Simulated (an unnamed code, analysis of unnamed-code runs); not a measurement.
# Ca_B (0) in a 64-atom cell of BN (F-43m), part 3 of 3

Wanted: the geometry of Ca_B at charge 0 in BN (F-43m), and the states that it brings. We take a cell of 64 host atoms with 1 B taken out and 1 Ca put in.

unnamed code; plane-wave PAW DFT, r2SCAN; relaxation and single points of a defect supercell.

So far. Step 3 (Single point): Under r2SCAN at the first k-point of a 2×2×2 shifted mesh, the highest filled state is spin down, spread over 8 of 64 atoms, and the lowest empty one, 0.56 eV above it, is spin down, spread over 5 of 64 atoms.

### Step 4. A twin run

Level of this step: plane-wave PAW DFT, r2SCAN; relaxation of a defect supercell at fixed charge, one choice changed (unnamed code).

The first relaxation is repeated from another random start, with a change in its input.

Contents of q0_M1.try0/input.yaml:

```yaml
crystal:
  lattice:
    - [7.21946078, 0.0, 0.0]
    - [0.0, 0.0, -7.21946078]
    - [0.0, 7.21946078, 0.0]
  atoms:
    - { symbol: B, position: [0.0, 0.0, 0.0] }
    - { symbol: B, position: [0.0, 0.25, 0.25] }
    - { symbol: B, position: [0.25, 0.0, 0.25] }
    - { symbol: B, position: [0.25, 0.25, 0.0] }
    - { symbol: "N", position: [0.125, 0.125, 0.375] }
    - { symbol: "N", position: [0.125, 0.375, 0.125] }
    - { symbol: "N", position: [0.375, 0.125, 0.125] }
    - { symbol: "N", position: [0.375, 0.375, 0.375] }
    - { symbol: B, position: [0.0, 0.0, 0.5] }
    - { symbol: B, position: [0.0, 0.25, 0.75] }
    - { symbol: B, position: [0.25, 0.0, 0.75] }
    - { symbol: B, position: [0.25, 0.25, 0.5] }
    - { symbol: "N", position: [0.125, 0.125, 0.875] }
    - { symbol: "N", position: [0.125, 0.375, 0.625] }
    - { symbol: "N", position: [0.375, 0.125, 0.625] }
    - { symbol: "N", position: [0.375, 0.375, 0.875] }
    - { symbol: B, position: [0.0, 0.5, 0.0] }
    - { symbol: B, position: [0.0, 0.75, 0.25] }
    - { symbol: B, position: [0.25, 0.5, 0.25] }
    - { symbol: B, position: [0.25, 0.75, 0.0] }
    - { symbol: "N", position: [0.125, 0.625, 0.375] }
    - { symbol: "N", position: [0.125, 0.875, 0.125] }
    - { symbol: "N", position: [0.375, 0.625, 0.125] }
    - { symbol: "N", position: [0.375, 0.875, 0.375] }
    - { symbol: B, position: [0.0, 0.5, 0.5] }
    - { symbol: B, position: [0.0, 0.75, 0.75] }
    - { symbol: B, position: [0.25, 0.5, 0.75] }
    - { symbol: B, position: [0.25, 0.75, 0.5] }
    - { symbol: "N", position: [0.125, 0.625, 0.875] }
    - { symbol: "N", position: [0.125, 0.875, 0.625] }
    - { symbol: "N", position: [0.375, 0.625, 0.625] }
    - { symbol: "N", position: [0.375, 0.875, 0.875] }
    - { symbol: B, position: [0.5, 0.0, 0.0] }
    - { symbol: B, position: [0.5, 0.25, 0.25] }
    - { symbol: B, position: [0.75, 0.0, 0.25] }
    - { symbol: B, position: [0.75, 0.25, 0.0] }
    - { symbol: "N", position: [0.625, 0.125, 0.375] }
    - { symbol: "N", position: [0.625, 0.375, 0.125] }
    - { symbol: "N", position: [0.875, 0.125, 0.125] }
    - { symbol: "N", position: [0.875, 0.375, 0.375] }
    - { symbol: B, position: [0.5, 0.0, 0.5] }
    - { symbol: B, position: [0.5, 0.25, 0.75] }
    - { symbol: B, position: [0.75, 0.0, 0.75] }
    - { symbol: B, position: [0.75, 0.25, 0.5] }
    - { symbol: "N", position: [0.625, 0.125, 0.875] }
    - { symbol: "N", position: [0.625, 0.375, 0.625] }
    - { symbol: "N", position: [0.875, 0.125, 0.625] }
    - { symbol: "N", position: [0.875, 0.375, 0.875] }
    - { symbol: B, position: [0.5, 0.5, 0.0] }
    - { symbol: B, position: [0.5, 0.75, 0.25] }
    - { symbol: B, position: [0.75, 0.5, 0.25] }
    - { symbol: B, position: [0.75, 0.75, 0.0] }
    - { symbol: "N", position: [0.625, 0.625, 0.375] }
    - { symbol: "N", position: [0.625, 0.875, 0.125] }
    - { symbol: "N", position: [0.875, 0.625, 0.125] }
    - { symbol: "N", position: [0.875, 0.875, 0.375] }
    - { symbol: Ca, position: [0.5, 0.5, 0.5] }
    - { symbol: B, position: [0.5, 0.75, 0.75] }
    - { symbol: B, position: [0.75, 0.5, 0.75] }
    - { symbol: B, position: [0.75, 0.75, 0.5] }
    - { symbol: "N", position: [0.625, 0.625, 0.875] }
    - { symbol: "N", position: [0.625, 0.875, 0.625] }
    - { symbol: "N", position: [0.875, 0.625, 0.625] }
    - { symbol: "N", position: [0.875, 0.875, 0.875] }
  host:
    repeats: [2, 2, 2]
    atoms:
      - { symbol: B, position: [0.0, 0.0, 0.0] }
      - { symbol: B, position: [0.0, 0.5, 0.5] }
      # ... 6 more atoms of the perfect host
basis:
  ecutwfc: 500
  xc_grid: 2
hamiltonian:
  xc: r2scan
kpoints:
  mp_grid: { grid: [1, 1, 1] }
magnetization:
  spin_polarized: true
  initial_magnetization: 1
  spin_locking: { lock_magnetization: hard }
scf:
  occupations: { method: fermi_dirac, width: 0.01 }
  max_iter: 100
output:
  forces: true
  charged_corrections:
    epsilon: 4.61
    static_epsilon: 6.79
    defect_position: [0.5, 0.5, 0.5]
relax:
  f_tol: 0.01
  max_steps: 40
  random_displacement: { amplitude: 0.05, seed: 5557 }
  constraints:
    - { sites: [0, 1, 2, 3, 4, 5, 6, 8, 9, 10, 12, 16, 17, 19, 21, 24, 25, 28, 29, 31, 32, 34, 35, 38, 40, 42, 44, 46, 47, 48, 51, 53, 54, 55, 63], fix: xyz }
```

The run is started by

```bash
$ dft run input.yaml --threads 4 --pin off --max-ram 8478MiB --backend cpu --events-out ev --progress --plain --runs-dir out
```

Numbers of over 12 decimals in the logs are rounded to 6 here.

What it wrote:

```text
[...]
Crystal: 64 atoms, lattice volume = 376.283 Å³
Basis set: ecut = 500 eV, 9627 PW (Γ), exchange–correlation on 108×108×108 points (8 copies of the dense FFT grid, shifted against one another)
Bands: 196, of which v1, the nominal top of the filled ones, is band 132 counted from 1 (131 counted from 0)
Symmetry: 1 space group operations
k-points: 1
[...]
Starting moments: Σ|m| = 1 μB on 64 of 64 sites
[...]
SCF iter   1: F=—  HF=-19070.865272 eV  |F-HF|=—  |Δ(HF+E_count)|=         —  Δρ=8.32e-2 (↑8.32e-2 ↓8.18e-2)  dr2=1.36e2  dr2_τ=4.95e0  dr2_m=2.67e-2  M=1.000 μB ∫|m|=1.002 μB  β_m=1.20  ethr=3.10e-3  ⟨swp⟩=8.0  Hψ=1990  notcnv=0  defer=88
[...]
SCF iter  15: F=-19043.180521 eV  HF=-19043.180521 eV  |F-HF|=9.94e-9  |Δ(HF+E_count)|=   5.66e-8  Δρ=3.95e-6 (↑3.72e-6 ↓3.95e-6)  dr2=1.07e-7  dr2_τ=3.59e-9  dr2_m=8.15e-9  M=1.000 μB ∫|m|=1.148 μB  ethr=2.16e-10  ⟨swp⟩=3.0  Hψ=925  notcnv=0
SCF 1 converged in 15 iterations: F = -19043.180521 eV  dr2 = 1.07e-7
[...]
relax step   1: F+E_penalty+E_count = -19043.18052138 eV  Δ(F+E_penalty+E_count) = +0.000e0 eV  max|allowed force component| = 1.490e1 eV/Å  Δτ_max = 0.0000 Å  (15 SCF iters, dr2 threshold 2.50e-6 eV, accepted)
[...]
relax step   2: F+E_penalty+E_count = -19054.16653810 eV  Δ(F+E_penalty+E_count) = -1.099e1 eV  max|allowed force component| = 8.657e0 eV/Å  Δτ_max = 0.1955 Å  (9 SCF iters, dr2 threshold 1.00e-4 eV, accepted)
[...]
atom  19  B     -0.00052423     0.00067926    -0.00105000
  [... 7 atoms left out ...]
  atom  27  B      0.00003529     0.00000818    -0.00024932
  [... 3 atoms left out ...]
  atom  31  N     -0.00266867     0.00335834     0.00342466
  [... 10 atoms left out ...]
  atom  42  B      0.00008799    -0.00025927    -0.00008953
  [... 3 atoms left out ...]
  atom  46  N     -0.00342884     0.00319845     0.00287111
  [... 6 atoms left out ...]
  atom  53  N      0.00606931    -0.00560490    -0.00536843
[...]
atom  57  Ca    -0.00350299     0.00299099     0.00315617
[...]
atom  60  B      0.00199179     0.00019085    -0.00187610
[...]
max |Σ_I F_I| component: 1.77e-3 eV/Å
--- Band table (eV) ---
[...]
--- Relaxed structure (13 steps of the walk, 10 accepted, 0 SCFs on fresh bases) ---
  F+E_penalty+E_count = -19058.94272058 eV   max|allowed force component| = 6.071e-3 eV/Å
  atoms:
    - { symbol: B, position: [0.0, 0.0, 0.0] }
    - { symbol: B, position: [0.0, 0.25, 0.25] }
[...]
- { symbol: N, position: [0.347685, 0.347692, 0.352546] }
[...]
- { symbol: B, position: [0.246292, 0.246295, 0.497760] }
[...]
- { symbol: B, position: [0.245515, 0.493972, 0.248371] }
[...]
- { symbol: B, position: [0.246294, 0.502242, 0.753703] }
[...]
- { symbol: N, position: [0.347694, 0.647454, 0.652302] }
[...]
- { symbol: B, position: [0.502236, 0.246289, 0.753712] }
[...]
- { symbol: N, position: [0.647463, 0.347674, 0.652327] }
    [... 6 atoms left out ...]
    - { symbol: N, position: [0.663463, 0.663483, 0.336524] }
    [... 3 atoms left out ...]
    - { symbol: Ca, position: [0.511765, 0.511719, 0.488269] }
    [... 2 atoms left out ...]
    - { symbol: B, position: [0.756628, 0.756634, 0.499908] }
    [... 4 atoms left out ...]
[key lines of the parts left out:]
SCF converged after 2 iterations
Magnetization: 1.0000 μB (132.0000 up, 131.0000 down)
Free energy (F): -19058.942721 eV
Fermi energy:    12.391228 (↑ 14.168008, ↓ 12.391227) eV
```

Run time: 3 min. Hardware: 4 threads of Arm Neoverse V2, shared host; peak memory 0.94 GiB.

The run converged with other settings, drawn as a test and not checked for convergence; the results below rest on the first set.

What was changed: neighbours alone relax (within 3.6 A).

Its energy stands 0.722 eV above that of the sound run.

From the caveats of place-levels on the r2SCAN run of this state at a 2×2×2 shifted mesh, each cut to its opening words:

- charge 0 (1 μB): its alignment with the host at atomic sites is doubtful: the mean over the far sites moves by -0.1218 eV from their farther parts to their nearer, more than [...]
- charge 0 (1 μB): flagged: stability check not made

### Step 5. Results

| Property | Result |
| --- | --- |
| charge | 0 |
| total moment | 1.00 μB, locked in the input |
| energy gained in the first finished relaxation of this state as set up | 18.24 eV, from the randomly displaced start |
| largest displacement from the ideal sites | 0.51 Å |
| neighbours of Ca57 | N 1.92, N 1.96, N 1.96, N 1.96, B 2.52, B 2.52, B 2.52 Å |
| move of Ca57 off its site | 0.15 Å |
| highest filled state at the first k-point | spin down, spread over 8 of 64 atoms |
| lowest empty state at the first k-point | 0.56 eV above it, spin down, spread over 5 of 64 atoms |
| largest moment in an atom's sphere | 0.37 μB on N31 |

At charge 0 the cell relaxes by 18.24 eV from its start (a figure that depends in part on that start) in its first finished relaxation; after the last one (r2SCAN) atoms stand up to 0.51 Å from the ideal sites; at the first k-point the highest filled state is spread over 8 of 64 atoms and the lowest empty one lies 0.56 eV above it. place-levels (r2SCAN) holds charge 0 at 1 μB, and puts (0/−1) at 1.17 eV above the valence top, with a gap of 5.00 eV. The energy fell by 18.243 eV from the randomly displaced start; against the sites as typed, N31 ends farthest off, by 0.51 Å, once the mean shift is taken out. Limits: the images are only 7.2 Å apart; r2SCAN makes the gap too small and tends to spread out bound carriers; force components of up to 0.19 eV/Å remain in a run at the final settings.

[Logs are printed without paths, hosts, clocks, repeated set-up lines and the standing remarks that a program may print on its own settings, such as how far it seeks lower states.]

[Hosts, paths, dates, database ids (printed as entryN), source tags and the programs' standing remarks are cut or masked in the printed files.]

[A defect's name tells the site on which it was built; relaxed atoms can leave that site.]

[For some hosts the program warned that the k-mesh of the response run may be too coarse for force constants and the static dielectric constant; such warnings are not shown here.]
